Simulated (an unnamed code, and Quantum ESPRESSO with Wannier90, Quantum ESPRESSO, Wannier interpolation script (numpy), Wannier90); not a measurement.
# AgAu: Hall conductivities by two programs

Aim: run one cell of AgAu through two programs and see how far the Hall conductivities agree.

Program: unnamed code, and Quantum ESPRESSO with Wannier90. Level of theory: PBEsol, plane waves, spinors with spin–orbit coupling; Wannier interpolation. Results are calculated unless marked as measured.

## 1. Set-up

It takes space group R-3m (No. 166, trigonal). Conventional cell: a = 2.915 Å, b = 2.915 Å, c = 14.192 Å, α = 90.00°, β = 90.00°, γ = 120.00°. Ag has 6 Au at 2.90 Å and 6 Ag at 2.92 Å nearest. Nearest to Au lie 6 Ag at 2.90 Å and 6 Au at 2.92 Å. Farther neighbours are not listed.

The cell is taken from the Materials Project. The cell comes from a database of computed structures and need not be a phase that has been made.

## 2. Self-consistent run, the unnamed code

A spin Hall current needs spin–orbit coupling here, so the states are spinors from the start. The run fixes the density and the energy scale for the windows of the Wannier step. A path through the zone is solved too, as a test for the model.

input.yaml

```yaml
crystal:
  lattice:
    - [1.4575878671, 0.8415387474, 4.7306410783]
    - [-1.4575878671, 0.8415387474, 4.7306410783]
    - [0.0, -1.6830774949, 4.7306410783]
  atoms:
    - { symbol: Ag, position: [0.0, 0.0, 0.0] }
    - { symbol: Au, position: [0.5, 0.5, 0.5] }
kpoints:
  mp_grid: { grid: [8, 8, 8] }
  band_path:
    path:
      - [0.0, 0.0, 0.0]
      - [0.5, 0.5, 0.5]
      - [0.8122365143, 0.1877634857, 0.5]
      - [0.5, -0.1877634857, 0.1877634857]
      - [0.5, 0.0, 0.0]
      - [0.0, 0.0, 0.0]
    npoints: 15
scf:
  occupations: { method: fermi_dirac, width: 0.05 }
  n_extra_bands: 16
  max_iter: 120
hamiltonian:
  xc: pbesol
magnetization:
  noncollinear: true
  spin_orbit: true
output:
  write_bands: true
  eigenvalues: true
checkpoint:
  write: ck
```

Launch:

```sh
> dft run input.yaml --threads 2 --pin off --max-ram 6144MiB --backend cpu --events-out ev --progress --plain --runs-dir out
```

Numbers of over 12 decimals in the logs are rounded to 6 here.

The log of the run:

```text
[...]
k-point 0: bands = [... 34 lower, 15.7624, 15.7624, 16.3299, 16.3299, 17.5929, 17.5929, 21.6863, 21.6863, ... 12 higher]
  k-point 1: bands = [... 34 lower, 15.1672, 15.1672, 16.0055, 16.0055, 18.9146, 18.9146, 21.8832, 21.8832, ... 12 higher]
  k-point 2: bands = [... 34 lower, 15.4140, 15.4140, 15.8544, 15.8544, 20.3962, 20.3962, 23.1207, 23.1207, ... 12 higher]
  k-point 64: bands = [... 34 lower, 14.8959, 14.8959, 15.3064, 15.3064, 15.8580, 15.8580, 28.9209, 28.9209, ... 12 higher]
[key lines of the parts left out:]
SCF converged after 9 iterations
Magnetization: |M| = 0.0000 μB,  M = (+0.0000, +0.0000, +0.0000) μB
Free energy (F): -20568.445100 eV
Fermi energy:    18.213587 eV
```

Elapsed: 33 s, on 2 threads of Arm Neoverse N1, shared host; peak memory 0.53 GiB; 66 s of CPU time.

This step gave:

```
Fermi energy : 18.21 eV
```

The run, held to time reversal, converged; its Fermi energy lies at 18.21 eV on this program's zero.

## 3. Overlaps and projections

Hall sums need up to millions of k-points, far too many to solve directly. Wannier functions carry the Hamiltonian from a coarse mesh to any point. States in the frozen window are kept exactly on the mesh, and the wide outer window gives the s and p orbitals states to project on.

Trial orbitals: Ag 5s, Ag 5p, Ag 4d, Au 6s, Au 6p and Au 5d (36 spinor functions). The windows are counted from the Fermi energy of the run before: outer to 37.0 eV above it, frozen to 3.0 eV.

input.yaml, the sections that differ from step 2:

```yaml
kpoints:
  mp_grid: { grid: [8, 8, 8] }
checkpoint:
  read: ck
output:
  wannier:
    kmesh: [6, 6, 6]
    projections:
      - { species: Ag, l: s, shell: 5 }
      - { species: Ag, l: p, shell: 5 }
      - { species: Ag, l: d, shell: 4 }
      - { species: Au, l: s, shell: 6 }
      - { species: Au, l: p, shell: 6 }
      - { species: Au, l: d, shell: 5 }
    seedname: w
    disentanglement: { window: [9.28, 55.25], frozen_window: [9.28, 21.21] }
# crystal, scf, hamiltonian, magnetization: as in step 2
```

The log of the run:

```text
[...]
Ag: the file doesn't list 5p, so it is added from the neutral free atom; the dataset's partial waves leave at most 1.1e-2 of an orbital's norm unspanned inside its sphere
Au: the file doesn't list 6p, so it is added from the neutral free atom; the dataset's partial waves leave at most 1.8e-2 of an orbital's norm unspanned inside its sphere
[...]
k-point 0: bands = [... 34 lower, 15.7624, 15.7624, 16.3300, 16.3300, 17.5929, 17.5929, 21.6863, 21.6863, ... 12 higher]
  k-point 1: bands = [... 34 lower, 15.1673, 15.1673, 16.0056, 16.0056, 18.9147, 18.9147, 21.8832, 21.8832, ... 12 higher]
  k-point 2: bands = [... 34 lower, 15.4140, 15.4140, 15.8544, 15.8544, 20.3962, 20.3962, 23.1207, 23.1207, ... 12 higher]
  k-point 64: bands = [... 34 lower, 14.8959, 14.8959, 15.3065, 15.3065, 15.8580, 15.8580, 28.9209, 28.9209, ... 12 higher]
[key lines of the parts left out:]
SCF converged after 3 iterations
Magnetization: |M| = 0.0000 μB,  M = (+0.0000, +0.0000, +0.0000) μB
Free energy (F): -20568.445100 eV
Fermi energy:    18.213611 eV
```

Wall time 2.1 min (2 threads); peak memory 1.5 GiB; 4 min of CPU time.

The run wrote the overlaps, projections and energies for the next step.

## 4. Sums over the zone

Now the model is summed over the zone. Several meshes show the convergence; the finer ones use the symmetry of the state to skip equivalent points.

A script picks the subspace from the projections, lowers the spread by a short descent, and takes spin and orbital operators from the orthonormalised projections. Pairs of states closer than 0.02 eV are damped in the spin and orbital sums (the key broadening serves the optics alone). Meshes are rounded to multiples of the Wannier mesh, and the results are averaged over the point group, which imposes its zeros and equalities. The tops of the windows are set anew from the energies on the Wannier mesh. The key l_leaves_out drops the listed p shells from the orbital operator. 

berry.in

```
seed = w
model = projections
fermi_energy = 18.21359
temperature = 100
threads = 2
electrons = 22
meshes = 18 18 18  36 36 36  48 48 48
reduce_mesh = true
outer_window = 9.28 55.14
frozen_window = 9.28 21.21
subspace_iterations = 15
spread_steps = 150
start = atomic
l_leaves_out = 2 5  # p shells of the metals
broadening = 0.1
bands_file = bands.tsv
path = 0 0 0  0.5 0.5 0.5  0.81223651 0.18776349 0.5  0.5 -0.18776349 0.18776349  0.5 -0 -0  0 0 0
check_window = 1.5
```

Launch:

```sh
> python berry.py berry.in
```

The log of the run:

```text
Wannier interpolation of Berry-phase quantities

 bands 88, functions 36, k-points 216 (6 6 6), neighbours 8
 states in the outer window: 64 to 70; frozen: 22 to 24
 subspace: Omega_I = 27.9413 A^2 after 15 iterations; least singular value of the projections 8.95e-02; spread descent 68 steps; share on the trial orbitals 0.9925
 total spread 45.4696 A^2
   n      centre (A)                     spread (A^2)
   1    0.0000    0.0000    0.0000     1.6423
   2    0.0000    0.0000    0.0000     1.6423
   3    0.0000    0.0000    0.0000     2.1139
   4    0.0000    0.0000    0.0000     2.1139
   5    0.0000    0.0000    0.0000     2.0091
   6    0.0000    0.0000    0.0000     2.0091
[...]
sums are averaged over 24 operations of the point group (12 with time reversal)
 Fermi level of the model for 22 electrons at 100 K: 18.3196 eV (+106 meV from the typed one)

 bands on the path within 1.5 eV of the Fermi level: miss against the run's own, r.m.s. 8.0 meV, largest 24 meV (148 levels)
 model ready after 69 s

 anomalous Hall conductivity at the Fermi level (S/cm)
   mesh            T = 0: yz          zx          xy    |  T: yz          zx          xy       seconds   points summed
   18   18   18          0.0         0.0         0.0  |         0.0         0.0         0.0      15.8      5832
   36   36   36          0.0         0.0         0.0  |         0.0         0.0         0.0      18.0      6912
   48   48   48          0.0         0.0         0.0  |         0.0         0.0         0.0      36.9     14040
 mesh 18 18 18: spin Hall z:xy x:yz y:zx     235.9     243.8     243.6; orbital      99.0     -81.8       8.2; Nernst   0.000   0.000   0.000
 mesh 36 36 36: spin Hall z:xy x:yz y:zx     235.4     246.9     247.0; orbital     102.1     -85.7       8.7; Nernst   0.000   0.000   0.000
 mesh 48 48 48: spin Hall z:xy x:yz y:zx     235.7     246.0     246.0; orbital      91.7     -85.3       0.7; Nernst   0.000   0.000   0.000
 largest part removed by the averaging on the shifted mesh 18 18 18 (noise of model and mesh): ahc 0, shc 5, ohc 7

 at the Fermi level, T = 100 K: states below 22.006, density of states 0.648 /eV a cell
[...]
plasma energies xx yy zz (eV):    9.007    9.007    8.490
[...]
spin Hall conductivity ((hbar/e) S/cm); rows current, columns field
   x         4.7        0.0        0.0
             0.0       -4.7      246.0
             0.0     -246.0        0.0
   y         0.0       -4.7     -246.0
            -4.7        0.0        0.0
           246.0        0.0        0.0
   z         0.0      235.7        0.0
          -235.7        0.0        0.0
             0.0        0.0        0.0
 orbital (atom-centred) Hall conductivity ((hbar/e) S/cm); rows current, columns field
   x         1.8        0.0        0.0
             0.0       -1.8      -85.3
             0.0       -0.7        0.0
   y         0.0       -1.8       85.3
            -1.8        0.0        0.0
             0.7        0.0        0.0
   z         0.0       91.7        0.0
           -91.7        0.0        0.0
             0.0        0.0        0.0
[...]
done after 140 s
```

The job ended after 2.3 min (2 threads; peak memory 1 GiB).

Counting electrons on the dense mesh moves the Fermi energy by +106 meV from the typed one; the mesh and smearing of the self-consistent run and the miss of the model all enter. All sums of the script use the moved value.

The model follows the run's bands within 1.5 eV of the Fermi energy to 8.0 meV r.m.s. and 24 meV at worst, inside the 50 and 400 meV that were set as limits.

On the meshes from coarse to fine the spin Hall component z:xy at 100 K reads 236, 235 and 236 (hbar/e) S/cm. The last step changes it by under 1 %, so at the Fermi energy the sum has settled for this model.

T = 100 K, mesh [48, 48, 48]. The spin Hall conductivity by shift of the Fermi energy, zero at the neutral filling; values in (hbar/e) S/cm:

| shift of the Fermi energy (eV) | z:xy | x:yz | y:zx |
| --- | --- | --- | --- |
| -1.50 | 991 | 401 | 392 |
| -1.35 | 784 | 381 | 383 |
| -1.20 | 660 | 362 | 367 |
| -1.05 | 555 | 344 | 350 |
| -0.95 | 501 | 334 | 340 |
| -0.80 | 430 | 320 | 324 |
| -0.65 | 372 | 304 | 308 |
| -0.50 | 328 | 291 | 294 |
| -0.35 | 291 | 276 | 278 |
| -0.20 | 263 | 263 | 264 |
| -0.05 | 242 | 248 | 249 |
| 0.00 | 236 | 246 | 246 |
| 0.05 | 231 | 241 | 240 |
| 0.20 | 223 | 225 | 223 |
| 0.35 | 227 | 208 | 203 |
| 0.50 | 248 | 186 | 178 |
| 0.65 | 287 | 164 | 153 |
| 0.80 | 356 | 138 | 122 |
| 0.95 | 418 | 130 | 111 |
| 1.05 | 495 | 130 | 107 |
| 1.20 | 594 | 158 | 130 |
| 1.35 | 638 | 201 | 172 |
| 1.50 | 560 | 234 | 208 |

## 5. SCF on spinors, Quantum ESPRESSO

The second program starts from the same cell.

scf.in

```
&control
  calculation = 'scf', prefix = 'w', outdir = './tmp', pseudo_dir = './pseudo'
/
&system
  ibrav = 0, nat = 2, ntyp = 2
  ecutwfc = 84
  occupations = 'smearing', smearing = 'fd', degauss = 0.003675
  nbnd = 55
  noncolin = .true., lspinorb = .true.
/
&electrons
  conv_thr = 1e-09, mixing_beta = 0.4, mixing_mode = 'plain', electron_maxstep = 100
/
CELL_PARAMETERS angstrom
 1.45758787 0.84153875 4.73064108
 -1.45758787 0.84153875 4.73064108
 0.00000000 -1.68307749 4.73064108
ATOMIC_SPECIES
 Ag 1.0 Ag.upf
 Au 1.0 Au.upf
ATOMIC_POSITIONS crystal
 Ag 0.00000000 0.00000000 0.00000000
 Au 0.50000000 0.50000000 0.50000000
K_POINTS automatic
 10 10 10 0 0 0
```

Launch:

```sh
> OMP_NUM_THREADS=1 mpirun -n 2 pw.x -nk 2 -in scf.in > scf.out
```

The log of the run:

```text
[excerpt: banner, timings and solver notes left out]
Program PWSCF v.7.5 starts
     bravais-lattice index     =            0
     lattice parameter (alat)  =       9.4886  a.u.
     unit-cell volume          =     234.9507 (a.u.)^3
     number of atoms/cell      =            2
     number of atomic types    =            2
     number of electrons       =        38.00
     number of Kohn-Sham states=           55
[...]
Called by electrons:
     Called by c_bands:
     Called by *egterg:
     Called by h_psi:
     General routines
     Parallel routines
=------------------------------------------------------------------------------=
   JOB DONE.
=------------------------------------------------------------------------------=
=------------------------------------------------------------------------------=
   JOB DONE.
=------------------------------------------------------------------------------=
[key lines of the parts left out:]
!    total energy              =    -605.08904120 Ry
the Fermi energy is    18.3172 ev
convergence has been achieved in   9 iterations
```

Numbers from this step:

```
Fermi energy : 18.32 eV
```

The run, held to time reversal, converged; its Fermi energy lies at 18.32 eV on this program's zero.

## 6. Non-self-consistent run

This interface needs every point of a uniform mesh, without symmetry, and many empty states for the outer window.

nscf.in

```
&control
  calculation = 'nscf', prefix = 'w', outdir = './tmp', pseudo_dir = './pseudo', verbosity = 'low'
/
&system
  ibrav = 0, nat = 2, ntyp = 2
  ecutwfc = 84
  occupations = 'smearing', smearing = 'fd', degauss = 0.003675
  nbnd = 90
  noncolin = .true., lspinorb = .true.
  nosym = .true., noinv = .true.
/
&electrons
  conv_thr = 1e-09, mixing_beta = 0.4, mixing_mode = 'plain', electron_maxstep = 100, diago_full_acc = .true.
/
CELL_PARAMETERS angstrom
 1.45758787 0.84153875 4.73064108
 -1.45758787 0.84153875 4.73064108
 0.00000000 -1.68307749 4.73064108
ATOMIC_SPECIES
 Ag 1.0 Ag.upf
 Au 1.0 Au.upf
ATOMIC_POSITIONS crystal
 Ag 0.00000000 0.00000000 0.00000000
 Au 0.50000000 0.50000000 0.50000000
K_POINTS crystal
216
 0.0000000000 0.0000000000 0.0000000000 0.00462963
 0.0000000000 0.0000000000 0.1666666667 0.00462963
 0.0000000000 0.0000000000 0.3333333333 0.00462963
 ... (the rest of the uniform mesh)
```

Launch:

```sh
> OMP_NUM_THREADS=1 mpirun -n 2 pw.x -nk 2 -in nscf.in > nscf.out
```

The log of the run:

```text
[excerpt: banner, timings and solver notes left out]
[banner, memory and clock lines left out]
     bravais-lattice index     =            0
     lattice parameter (alat)  =       9.4886  a.u.
     unit-cell volume          =     234.9507 (a.u.)^3
     number of atoms/cell      =            2
     number of atomic types    =            2
     number of electrons       =        38.00
     number of Kohn-Sham states=           90
     kinetic-energy cutoff     =      84.0000  Ry
     charge density cutoff     =     336.0000  Ry
[...]
Dense  grid:    24383 G-vectors     FFT dimensions: (  60,  60,  60)
     The potential is recalculated from file :
     ./tmp/w.save/charge-density
     Starting wfcs are   40 randomized atomic wfcs +   50 random wfcs
     Band Structure Calculation
     End of band structure calculation
     Number of k-points >= 100: set verbosity='high' to print the bands.
     the Fermi energy is    18.2446 ev
     (compare with:    18.3172 eV, computed in scf)
     XML data file, pseudopotentials, collected wavefunctions
```

## 7. The interface to Wannier90

Overlaps between neighbouring points give spreads and the position operator; the spin matrices serve the spin current.

pw2wan.in

```
&inputpp
  outdir = './tmp', prefix = 'w', seedname = 'w'
  write_mmn = .true., write_amn = .true., write_spn = .true., spn_formatted = .true.
/
```

Launch:

```sh
> OMP_NUM_THREADS=1 mpirun -n 2 pw2wannier90.x -in pw2wan.in > pw2wannier90.out
```

The log of the run:

```text
[excerpt: banner, timings and solver notes left out]
[banner, memory and clock lines left out]
     Reading nscf_save data
     ./tmp/w.save/
     IMPORTANT: XC functional enforced from input :
     Exchange-correlation= PBESOL
                           (   1   4  10   8   0   0   0)
     Any further DFT definition will be discarded
     Please, verify this is what you really want
     Reading collected, re-writing distributed wavefunctions
      Spin CASE ( non-collinear )
  Wannier mode is: standalone
  -----------------
  *** Reading nnkp
  -----------------
[...]
0.000000    0.000000    0.000000  1  1  1    1.000000
[... cut ...]
  *** Compute  A projections
  Number of local k points =      216
  AMN calculated
  ---------------
  *** Compute  M
  ---------------
  Number of local k points =      216
  MMN calculated
  ------------------
  *** Compute  Spin
  ------------------
  Number of local k points =      216
  SPIN calculated
  *** Orbital terms are not computed
  *** SHC terms are not computed
  ----------------
  *** Write bands
  ----------------
  *** Plot info is not printed
  *** Parity info is not printed
  ------------
  *** Stop pp
  ------------
     Internal routines:
     Internal routines:
```

## 8. Wannier90

The subspace is chosen for smoothness across the zone with the frozen states kept; with no localisation steps the functions are the projections of the trial orbitals on that subspace.

w.win

```
num_wann = 36
num_bands = 74
exclude_bands = 1-16
dis_win_max = 57.05
dis_froz_max = 21.32
dis_num_iter = 100
dis_conv_tol = 1e-7
dis_mix_ratio = 0.8
num_iter = 0
conv_tol = 1e-6
conv_window = 4
num_print_cycles = 50
guiding_centres = true
spinors = true
spn_formatted = true
write_u_matrices = true
begin projections
f=0.000000,0.000000,0.000000:s;p;d
f=0.500000,0.500000,0.500000:s;p;d
end projections
begin unit_cell_cart
ang
 1.45758787 0.84153875 4.73064108
 -1.45758787 0.84153875 4.73064108
 0.00000000 -1.68307749 4.73064108
end unit_cell_cart
begin atoms_frac
Ag 0.00000000 0.00000000 0.00000000
Au 0.50000000 0.50000000 0.50000000
end atoms_frac
mp_grid = 6 6 6
begin kpoints
 0.0000000000 0.0000000000 0.0000000000
 0.0000000000 0.0000000000 0.1666666667
 0.0000000000 0.0000000000 0.3333333333
 ... (the rest of the uniform mesh)
end kpoints
```

Launch:

```sh
> OMP_NUM_THREADS=1 mpirun -n 2 wannier90.x w > wannier90.out
```

The log of the run:

```text
[excerpt: banners, tables of k-points and intermediate centres left out]
                                    SYSTEM
                                    ------
                              Lattice Vectors (Ang)
                    a_1     1.457588   0.841539   4.730641
                    a_2    -1.457588   0.841539   4.730641
                    a_3     0.000000  -1.683077   4.730641
                   Unit Cell Volume:      34.81610  (Ang^3)
                        Reciprocal-Space Vectors (Ang^-1)
                    b_1     2.155337   1.244384   0.442730
[...]
 All done: wannier90 exiting
```

Read from the output:

* gauge-invariant spread: 26.90 Å²
* diagonal spread: 9.28e-4 Å²
* off-diagonal spread: 19.88 Å²
* total spread: 46.78 Å²

Interpolated by postw90 (geninterp) along a path through the zone, the model misses the run's bands near the Fermi energy by 23 meV r.m.s. (56 meV at most).

[end of part 1 of 2]

[Logs and program files are shortened in this print: banners, set-up blocks, solver, clock and traceback lines can be left out without a mark of their own.]

[Logs are printed without paths, hosts, clocks, repeated set-up lines and the standing remarks that a program may print on its own settings, such as how far it seeks lower states.]

[Hosts, paths, dates, database ids (printed as entryN), source tags and the programs' standing remarks are cut or masked in the printed files.]

[Where a cell is said to come from a database of computed structures, the database is the Materials Project.]

[Lattice constants of own cells that a recipe calls measured were typed without a cited source.]
